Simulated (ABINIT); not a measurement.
# A GW chain in ABINIT: Mg2Si (Fm-3m), part 2 of 3

Wanted: ground state, empty states, screening and self-energy for Mg2Si (Fm-3m).

ABINIT 10.8.3; LDA and many-body steps on it, plane waves. Known limits of the many-body steps: not at the basis limit; mesh may overstate the screening; coarse k mesh.

So far. Step 2 (Ground state): The gap is indirect, with the least direct gap 1.56 eV higher.

## (3) Bands along the symmetry lines

Level of this step: DFT, LDA, plane waves, norm-conserving pseudopotentials (ABINIT).

The cheap functional maps the bands first; the places of the edges decide which points the dearer methods must see.

Contents of run.abi:

```
acell 3*1.0 Angstrom
rprim 
  -0.000000000000 3.175000000000 3.175000000000
  3.175000000000 -0.000000000000 3.175000000000
  3.175000000000 3.175000000000 -0.000000000000
ntypat 2
znucl 12 14
natom 3
typat 1 1 2
xred 
  0.250000000000 0.250000000000 0.250000000000
  0.750000000000 0.750000000000 0.750000000000
  0.000000000000 0.000000000000 0.000000000000
pp_dirpath "pseudos"
pseudos "Mg.upf, Si.upf"
ecut 38
iscf -2
irdden 1
kptopt 0
nkpt 50
kpt 
  0.00000000 0.00000000 0.00000000
  0.06250000 0.00000000 0.06250000
  0.12500000 0.00000000 0.12500000
  0.18750000 0.00000000 0.18750000
  0.25000000 0.00000000 0.25000000
  0.31250000 0.00000000 0.31250000
  0.37500000 0.00000000 0.37500000
  0.43750000 0.00000000 0.43750000
  0.50000000 0.00000000 0.50000000
  0.51562500 0.03125000 0.51562500
  0.53125000 0.06250000 0.53125000
  0.54687500 0.09375000 0.54687500
  0.56250000 0.12500000 0.56250000
  0.57812500 0.15625000 0.57812500
  0.59375000 0.18750000 0.59375000
  0.60937500 0.21875000 0.60937500
  0.62500000 0.25000000 0.62500000
  0.37500000 0.37500000 0.75000000
  0.32812500 0.32812500 0.65625000
  0.28125000 0.28125000 0.56250000
  0.23437500 0.23437500 0.46875000
  0.18750000 0.18750000 0.37500000
  0.14062500 0.14062500 0.28125000
  0.09375000 0.09375000 0.18750000
  0.04687500 0.04687500 0.09375000
  0.00000000 0.00000000 0.00000000
  0.06250000 0.06250000 0.06250000
  0.12500000 0.12500000 0.12500000
  0.18750000 0.18750000 0.18750000
  0.25000000 0.25000000 0.25000000
  0.31250000 0.31250000 0.31250000
  0.37500000 0.37500000 0.37500000
  0.43750000 0.43750000 0.43750000
  0.50000000 0.50000000 0.50000000
  0.50000000 0.46875000 0.53125000
  0.50000000 0.43750000 0.56250000
  0.50000000 0.40625000 0.59375000
  0.50000000 0.37500000 0.62500000
  0.50000000 0.34375000 0.65625000
  0.50000000 0.31250000 0.68750000
  0.50000000 0.28125000 0.71875000
  0.50000000 0.25000000 0.75000000
  0.50000000 0.21875000 0.71875000
  0.50000000 0.18750000 0.68750000
  0.50000000 0.15625000 0.65625000
  0.50000000 0.12500000 0.62500000
  0.50000000 0.09375000 0.59375000
  0.50000000 0.06250000 0.56250000
  0.50000000 0.03125000 0.53125000
  0.50000000 0.00000000 0.50000000
istwfk *1
nband 22
nbdbuf 5
tolwfr 1e-07
nstep 50
prtwf 0
prtvol 0
indata_prefix "in"
outdata_prefix "out"
tmpdata_prefix "tmp"
```

Launch:

```bash
$ OMP_NUM_THREADS=1 mpirun -n 4 abinit run.abi > log
```

Numbers of over 12 decimals in the logs are rounded to 6 here.

The program printed:

```text
.Version 10.8.3 of ABINIT. v10.8.2 released Aug 2026.

 Symmetries : space group Fm -3 m (#225); Bravais cF (face-center cubic)
[... echo of the input left out ...]
== DATASET  1 ==================================================================
-   mpi_nproc: 4, omp_nthreads: 1 (-1 if OMP is not activated)

--- !DatasetInfo
iteration_state: {dtset: 1, }
dimensions: {natom: 3, nkpt: 50, mband: 22, nsppol: 1, nspinor: 1, nspden: 1, mpw: 4909, }
cutoff_energies: {ecut:  38.0, pawecutdg:  -1.0, }
electrons: {nelect:   2.40000000E+01, charge:   0.00000000E+00, occopt:   1.00000000E+00, tsmear:   1.00000000E-02, }

 Real(R)+Recip(G) space primitive vectors, cartesian coordinates (Bohr,Bohr^-1):
 R(1)=  0.0000000  5.9998804  5.9998804  G(1)= -0.0833350  0.0833350  0.0833350
 R(2)=  5.9998804  0.0000000  5.9998804  G(2)=  0.0833350 -0.0833350  0.0833350
 R(3)=  5.9998804  5.9998804  0.0000000  G(3)=  0.0833350  0.0833350 -0.0833350
 Unit cell volume ucvol=  4.3197418E+02 bohr^3
 Angles (23,13,12)=  6.00000000E+01  6.00000000E+01  6.00000000E+01 degrees

 getcut: wavevector=  0.0000  0.0000  0.0000  ngfft=  48  48  48
         ecut(hartree)=     38.000   => boxcut(ratio)=   2.03858

--- Pseudopotential description ------------------------------------------------
- Mg Generated using ONCVPSP code by D. R. Hamann
- 12.00000  10.00000  180309                  znucl, zion, pspdat
12 -1012 1 -1 1510                            pspcod,pspxc,lmax,lloc,mmax
     nproj     2     2     0
  pspatm : epsatm=    9.23542517
         --- l  ekb(1:nproj) -->
             0    2.239033   -0.828749
             1   -6.545315   -2.523783
 pspatm: atomic psp has been read  and splines computed

- Si Generated using ONCVPSP code by D. R. Hamann
- 14.00000   4.00000  180309                  znucl, zion, pspdat
12 -1012 2 -1 1510                            pspcod,pspxc,lmax,lloc,mmax
     nproj     2     2     2
  pspatm : epsatm=    6.67003958
         --- l  ekb(1:nproj) -->
             0    5.565958    0.856966
[...]
pspatm: atomic psp has been read  and splines computed

--------------------------------------------------------------------------------

================================================================================
 prteigrs : about to open file out_EIG
 Non-SCF case, kpt    1 (  0.00000  0.00000  0.00000), residuals and eigenvalues=
  1.62E-08  2.45E-08  9.05E-09  5.14E-08  6.78E-08  8.82E-09  1.60E-08  4.36E-08
  1.79E-08  2.72E-08  3.60E-08  2.10E-08  2.14E-08  2.74E-08  2.28E-08  7.93E-08
  1.29E-08  1.89E-08  3.48E-08  2.01E-08  7.60E-08  1.85E-07
 -2.6173E+00 -2.6171E+00 -1.4205E+00 -1.4205E+00 -1.4205E+00 -1.4199E+00
 -1.4199E+00 -1.4199E+00 -1.8449E-01  1.5124E-01  1.5124E-01  1.5124E-01
[...]
3.7926E-01  4.1596E-01  4.1596E-01  4.1596E-01
 Non-SCF case, kpt    2 (  0.06250  0.00000  0.06250), residuals and eigenvalues=
[...]
3.8856E-01  4.1926E-01  4.1926E-01  4.3589E-01
 Non-SCF case, kpt    3 (  0.12500  0.00000  0.12500), residuals and eigenvalues=
[...]
4.1275E-01  4.2928E-01  4.2928E-01  4.6396E-01
[...]
Non-SCF case, kpt   49 (  0.50000  0.03125  0.53125), residuals and eigenvalues=
[...]
Non-SCF case, kpt   50 (  0.50000  0.00000  0.50000), residuals and eigenvalues=
[...]
--- !ResultsGS
iteration_state: {dtset: 1, }
comment   : Summary of ground state results
lattice_vectors:
- [ -0.0000000,   5.9998804,   5.9998804, ]
- [  5.9998804,  -0.0000000,   5.9998804, ]
- [  5.9998804,   5.9998804,  -0.0000000, ]
lattice_lengths: [   8.48511,    8.48511,    8.48511, ]
lattice_angles: [ 60.000,  60.000,  60.000, ] # degrees, (23, 13, 12)
lattice_volume:   4.3197418E+02
convergence: {deltae:  0.000E+00, res2:  0.000E+00, residm:  9.902E-08, diffor:  0.000E+00, }
etotal    :  -1.22838679E+02
entropy   :   0.00000000E+00
fermie    :   1.51242245E-01
cartesian_stress_tensor: null
pressure_GPa: null
xred      :
- [  2.5000E-01,   2.5000E-01,   2.5000E-01, Mg]
- [  7.5000E-01,   7.5000E-01,   7.5000E-01, Mg]
- [  0.0000E+00,   0.0000E+00,   0.0000E+00, Si]
cartesian_forces: null
force_length_stats: {min: null, max: null, mean: null, }

 Integrated electronic density in atomic spheres:
 ------------------------------------------------
 Atom  Sphere_radius  Integrated_density
[...]
================================================================================

 ----iterations are completed or convergence reached----

 Mean square residual over all n,k,spin=   36.498E-09; max=  99.023E-09
 reduced coordinates (array xred) for    3 atoms
[...]
0.750000000000      0.750000000000      0.750000000000
       0.000000000000      0.000000000000      0.000000000000

 cartesian coordinates (angstrom) at end:
[...]
2      4.762500     4.762500     4.762500
    3      0.000000     0.000000     0.000000
 length scales=  1.889726125908  1.889726125908  1.889726125908 bohr
              =  1.000000000000  1.000000000000  1.000000000000 angstroms
 prteigrs : about to open file out_EIG
 Eigenvalues (hartree) for nkpt=  50  k points:
 kpt#   1, nband= 22, wtk=  1.00000, kpt=  0.0000  0.0000  0.0000 (reduced coord)
[...]
kpt#   2, nband= 22, wtk=  1.00000, kpt=  0.0625  0.0000  0.0625 (reduced coord)
[...]
kpt#   3, nband= 22, wtk=  1.00000, kpt=  0.1250  0.0000  0.1250 (reduced coord)
[...]
kpt#  49, nband= 22, wtk=  1.00000, kpt=  0.5000  0.0313  0.5313 (reduced coord)
[...]
0.44036    0.45785    0.47477    0.49824    0.50421    0.54889
 kpt#  50, nband= 22, wtk=  1.00000, kpt=  0.5000  0.0000  0.5000 (reduced coord)
  -2.61721   -2.61717   -1.42059   -1.42051   -1.42051   -1.41984   -1.41984   -1.41978
  -0.11118   -0.01332    0.07934    0.07934    0.15705    0.16223    0.43883    0.43883
   0.45776    0.45776    0.46877    0.48696    0.49878    0.54475

== END DATASET(S) ==============================================================
================================================================================

 -outvars: echo values of variables after computation  --------
            nband          22
             nkpt          50
          spgroup         225
 [... the other variables as echoed above ...]

 Calculation completed.
```

The job ended after 14 s (4 MPI ranks of Arm Neoverse V2, shared host; peak memory 0.35 GiB).

This step gave:

* gap: 0.1581 eV
* k of the valence top: 0, 0, 0
* k of the conduction bottom: 0.5, 0, 0.5
* least direct gap: 1.714 eV

The gap is 0.158 eV, as in the run before at this level.

The electronic bands at the labelled points (eV, zero at the top of the highest filled band):

```tsv
point	band 9	band 10	band 11	band 12	band 13	band 14	band 15	band 16
Γ	-9.14	0.00	0.00	0.00	1.71	2.50	2.50	2.50
halfway	-8.41	-2.46	-1.26	-1.26	1.12	1.74	4.73	4.73
X	-7.14	-4.48	-1.96	-1.96	0.16	0.30	7.83	7.83
halfway	-7.13	-4.37	-2.62	-1.87	0.32	1.19	6.99	7.18
U	-7.16	-4.05	-3.47	-1.64	0.62	2.92	5.82	5.97
jump to K	-7.16	-4.05	-3.47	-1.64	0.62	2.92	5.82	5.97
halfway	-8.34	-2.93	-1.99	-0.39	2.28	3.29	3.40	3.72
Γ	-9.14	0.00	0.00	0.00	1.71	2.50	2.50	2.50
halfway	-8.59	-2.82	-0.44	-0.44	1.53	2.97	2.97	4.72
L	-7.70	-4.79	-0.71	-0.71	1.12	2.51	2.51	4.91
halfway	-7.44	-4.41	-2.52	-1.48	2.11	2.31	4.45	5.00
W	-7.09	-3.64	-3.64	-2.67	2.65	3.48	3.48	3.83
halfway	-7.12	-4.26	-2.69	-2.38	1.13	1.41	5.80	5.93
X	-7.14	-4.48	-1.96	-1.96	0.16	0.30	7.83	7.83
```

The electronic bands as a text plot (rows in eV, shown from -8.0 to 3.9 only):

```
    3.7 |                     +++++++                +   ++
    3.2 |  ++             +     +++      ++++       +    + +
    2.7 |+++++           +       ++++++++++  +++++++   +++++
    2.2 | +++                   ++++++  +++         +++++   +
    1.7 |+   +++        +     ++      ++   ++       +
    1.2 |     ++++     +   +++               +++++++         ++
    0.7 |       +++   +  ++                                   ++
    0.2 |*         ++++++          ******                       +
   -0.3 | ***                   ***  *  *******
   -0.8 |  ***              ****   **          ******
   -1.3 |     **           *     ****    **         ***
   -1.8 |    *  ***********     *          *         * *        *
   -2.3 |     **      *          **                   * **   ***
   -2.8 |              **     ***           *          *  ****
   -3.3 |       **       ** ****                        *  **
   -3.8 |         *        ***               **         *****
   -4.3 |          ********                    *      **     ****
   -4.8 |                                       ******
   -5.3 |
   -5.8 |
   -6.3 |
   -6.8 |
   -7.3 |          *********                          ***********
   -7.8 |         *         ****                ******
         Γ           X  U|K            Γ         L        W     X
```

## (4) Empty states on the mesh, 4×4×4 mesh, 211 bands

The sums over transitions need many empty states on a uniform mesh; this step solves for them.

Contents of run.abi:

```
acell 3*1.0 Angstrom
rprim 
  -0.000000000000 3.175000000000 3.175000000000
  3.175000000000 -0.000000000000 3.175000000000
  3.175000000000 3.175000000000 -0.000000000000
ntypat 2
znucl 12 14
natom 3
typat 1 1 2
xred 
  0.250000000000 0.250000000000 0.250000000000
  0.750000000000 0.750000000000 0.750000000000
  0.000000000000 0.000000000000 0.000000000000
pp_dirpath "pseudos"
pseudos "Mg.upf, Si.upf"
ecut 38
ngkpt 4 4 4
nshiftk 1
shiftk 0 0 0
kptopt 1
chksymbreak 0
irdden 1
istwfk *1
nband 211
prtvol 0
optdriver 6
gwr_task "HDIAGO"
paral_kgb 0
occopt 1
indata_prefix "in"
outdata_prefix "out"
tmpdata_prefix "tmp"
```

The program printed:

```text
[banner, memory and clock lines left out]
.Version 10.8.3 of ABINIT. v10.8.2 released Aug 2026.

 Symmetries : space group Fm -3 m (#225); Bravais cF (face-center cubic)
[... echo of the input left out ...]
== DATASET  1 ==================================================================
-   mpi_nproc: 4, omp_nthreads: 1 (-1 if OMP is not activated)

--- !DatasetInfo
iteration_state: {dtset: 1, }
dimensions: {natom: 3, nkpt: 8, mband: 211, nsppol: 1, nspinor: 1, nspden: 1, mpw: 4909, }
cutoff_energies: {ecut:  38.0, pawecutdg:  -1.0, }
electrons: {nelect:   2.40000000E+01, charge:   0.00000000E+00, occopt:   1.00000000E+00, tsmear:   1.00000000E-02, }

.Using double precision arithmetic; gwpc =  8

- Reading GS density from: in_DEN

--- Pseudopotential description ------------------------------------------------
- Mg Generated using ONCVPSP code by D. R. Hamann
- 12.00000  10.00000  180309                  znucl, zion, pspdat
12 -1012 1 -1 1510                            pspcod,pspxc,lmax,lloc,mmax
     nproj     2     2     0
  pspatm : epsatm=    9.23542517
         --- l  ekb(1:nproj) -->
             0    2.239033   -0.828749
             1   -6.545315   -2.523783
 pspatm: atomic psp has been read  and splines computed

- Si Generated using ONCVPSP code by D. R. Hamann
- 14.00000   4.00000  180309                  znucl, zion, pspdat
12 -1012 2 -1 1510                            pspcod,pspxc,lmax,lloc,mmax
     nproj     2     2     2
  pspatm : epsatm=    6.67003958
         --- l  ekb(1:nproj) -->
             0    5.565958    0.856966
             1    2.726111    0.629828
             2   -2.124804   -0.444604
 pspatm: atomic psp has been read  and splines computed

   6.03381358E+02                                ecore*ucvol(ha*bohr**3)

 Total charge density [el/Bohr^3]
)     Maximum=    3.3706E+00  at reduced coord.    0.7292    0.7708    0.7917
)     Minimum=    1.2925E-03  at reduced coord.    0.0000    0.0000    0.0000
   Integrated=    2.4000E+01

 === KS gaps after direct diagonalization ===
 Indirect band gap semiconductor
 Fundamental gap:     0.158 (eV)
   VBM:     4.116 (eV) at k: [ 0.0000E+00,  0.0000E+00,  0.0000E+00]
   CBM:     4.274 (eV) at k: [ 5.0000E-01,  5.0000E-01,  0.0000E+00]
 Direct gap:         1.713 (eV) at k: [ 0.0000E+00,  0.0000E+00,  0.0000E+00]

== END DATASET(S) ==============================================================

 -outvars: echo values of variables after computation  --------
           etotal      0.0000000000E+00
            nband         211
             nkpt           8
          spgroup         225
 [... the other variables as echoed above ...]

 Calculation completed.
```

The job ended after 2.2 min (4 MPI ranks; peak memory 5.3 GiB; 8.7 min of CPU time).

This step gave:

* gap: 0.1581 eV
* k of the valence top: 0, 0, 0
* k of the conduction bottom: 0.5, 0.5, 0
* least direct gap: 1.713 eV
* k points computed: 8
* lowest point of the top converged band, above the valence top: 108.6201 eV

On this mesh the gap is 0.158 eV.

## (5) Screening, 4×4×4 mesh, 203 bands, screening to 225.9 eV

The RPA dielectric matrix is built and inverted for each q.

This step: RPA screening on LDA, plane waves, norm-conserving pseudopotentials.

Changes to run.abi since step 4:

```diff
@@ -21,10 +21,11 @@
 chksymbreak 0
-irdden 1
 istwfk *1
-nband 211
-prtvol 0
-optdriver 6
-gwr_task "HDIAGO"
-paral_kgb 0
 occopt 1
+irdwfk 1
+optdriver 3
+nband 203
+ecuteps 8.3
+inclvkb 2
+awtr 1
+symchi 1
 indata_prefix "in"
```

The program printed:

```text
.Version 10.8.3 of ABINIT. v10.8.2 released Aug 2026.

 Symmetries : space group Fm -3 m (#225); Bravais cF (face-center cubic)
[... echo of the input left out ...]
== DATASET  1 ==================================================================
-   mpi_nproc: 4, omp_nthreads: 1 (-1 if OMP is not activated)

--- !DatasetInfo
iteration_state: {dtset: 1, }
dimensions: {natom: 3, nkpt: 8, mband: 203, nsppol: 1, nspinor: 1, nspden: 1, mpw: 4909, }
cutoff_energies: {ecut:  38.0, pawecutdg:  -1.0, }
electrons: {nelect:   2.40000000E+01, charge:   0.00000000E+00, occopt:   1.00000000E+00, tsmear:   1.00000000E-02, }

 SCREENING: Calculation of the susceptibility and dielectric matrices

 Based on a program developped by R.W. Godby, V. Olevano, G. Onida, and L. Reining.
 Incorporated in ABINIT by V. Olevano, G.-M. Rignanese, and M. Torrent.
.Using double precision arithmetic ; gwpc =  8

[... cell and pseudopotentials left out ...]
--------------------------------------------------------------------------------

 ==== K-mesh for the wavefunctions ====
 Number of points in the irreducible wedge :     8
[... list of points left out ...]
 Together with 48 symmetry operations and time-reversal symmetry
 yields    64 points in the full Brillouin Zone.

 ==== Q-mesh for the screening function ====
 Number of points in the irreducible wedge :     8
[... list of points left out ...]
 Together with 48 symmetry operations and time-reversal symmetry
 yields    64 points in the full Brillouin Zone.

 setmesh: FFT mesh size selected  =    36x   36x   36
          total number of points  =        46656

 vcoul_init : cutoff-mode = AUXILIARY_FUNCTION
 q-points for optical limit:   1
     1)      0.000010    0.000020    0.000030

- screening: taking advantage of time-reversal symmetry
- Maximum band index for partially occupied states nbvw = 12
- Remaining bands to be divided among processors   nbcw = 191
- Number of bands treated by each node ~47

 Number of electrons calculated from density =   24.0000; Expected =   24.0000
 average of density, n =  0.055559
 r_s =    1.6257
 omega_plasma =   22.7370 [eV]

 calculating chi0 at frequencies [eV] :
  1    0.000000E+00    0.000000E+00
  2    0.000000E+00    2.273696E+01

--------------------------------------------------------------------------------
  q-point number  1        q = ( 0.000000, 0.000000, 0.000000) [r.l.u.]
--------------------------------------------------------------------------------
[... chi0 elements left out ...]
 For q-point:  0.000010 0.000020 0.000030
  dielectric constant =  30.8843
  dielectric constant without local fields =  35.1109

  Average fulfillment of the sum rule on Im[epsilon] for q-point    1 :     68.85  [%]
[... wings left out ...]
  q-point number  2        q = ( 0.250000, 0.000000, 0.000000) [r.l.u.]
--------------------------------------------------------------------------------
[... chi0 elements left out ...]
  Average fulfillment of the sum rule on Im[epsilon] for q-point    2 :     74.57  [%]

 [... 6 further q-points ...]
```

Elapsed: 2.3 min, on 4 MPI ranks; peak memory 2 GiB.

This step gave:

* ε∞ with local fields, on this mesh, along the program's q direction: 30.88
* the same without local fields: 35.11
* plasma frequency: 22.74 eV
* plane waves in the screening matrix: 531

Local fields lower ε∞ by 12 %.

(Continued in part 3 of 3.)

[Paths, hosts, dates, memory and timing lines, banners, echoed tables and standing remarks are left out of the program output.]

[Logs are printed without paths, hosts, clocks, repeated set-up lines and the standing remarks that a program may print on its own settings, such as how far it seeks lower states.]

[Runs of the session that timed out or met a known fault of the program may be left out.]

[Hosts, paths, dates, database ids (printed as entryN), source tags and the programs' standing remarks are cut or masked in the printed files.]

[G0W0 gaps are taken among the corrected bands and points alone; a level outside them can change the order at an edge.]

[Where the unnamed code stands beside ABINIT at settings called matched, ABINIT's density can come from a denser mesh and the files from another edition; pairs whose starting gaps differed by over 0.03 eV were left out, so agreement reads better than it is.]
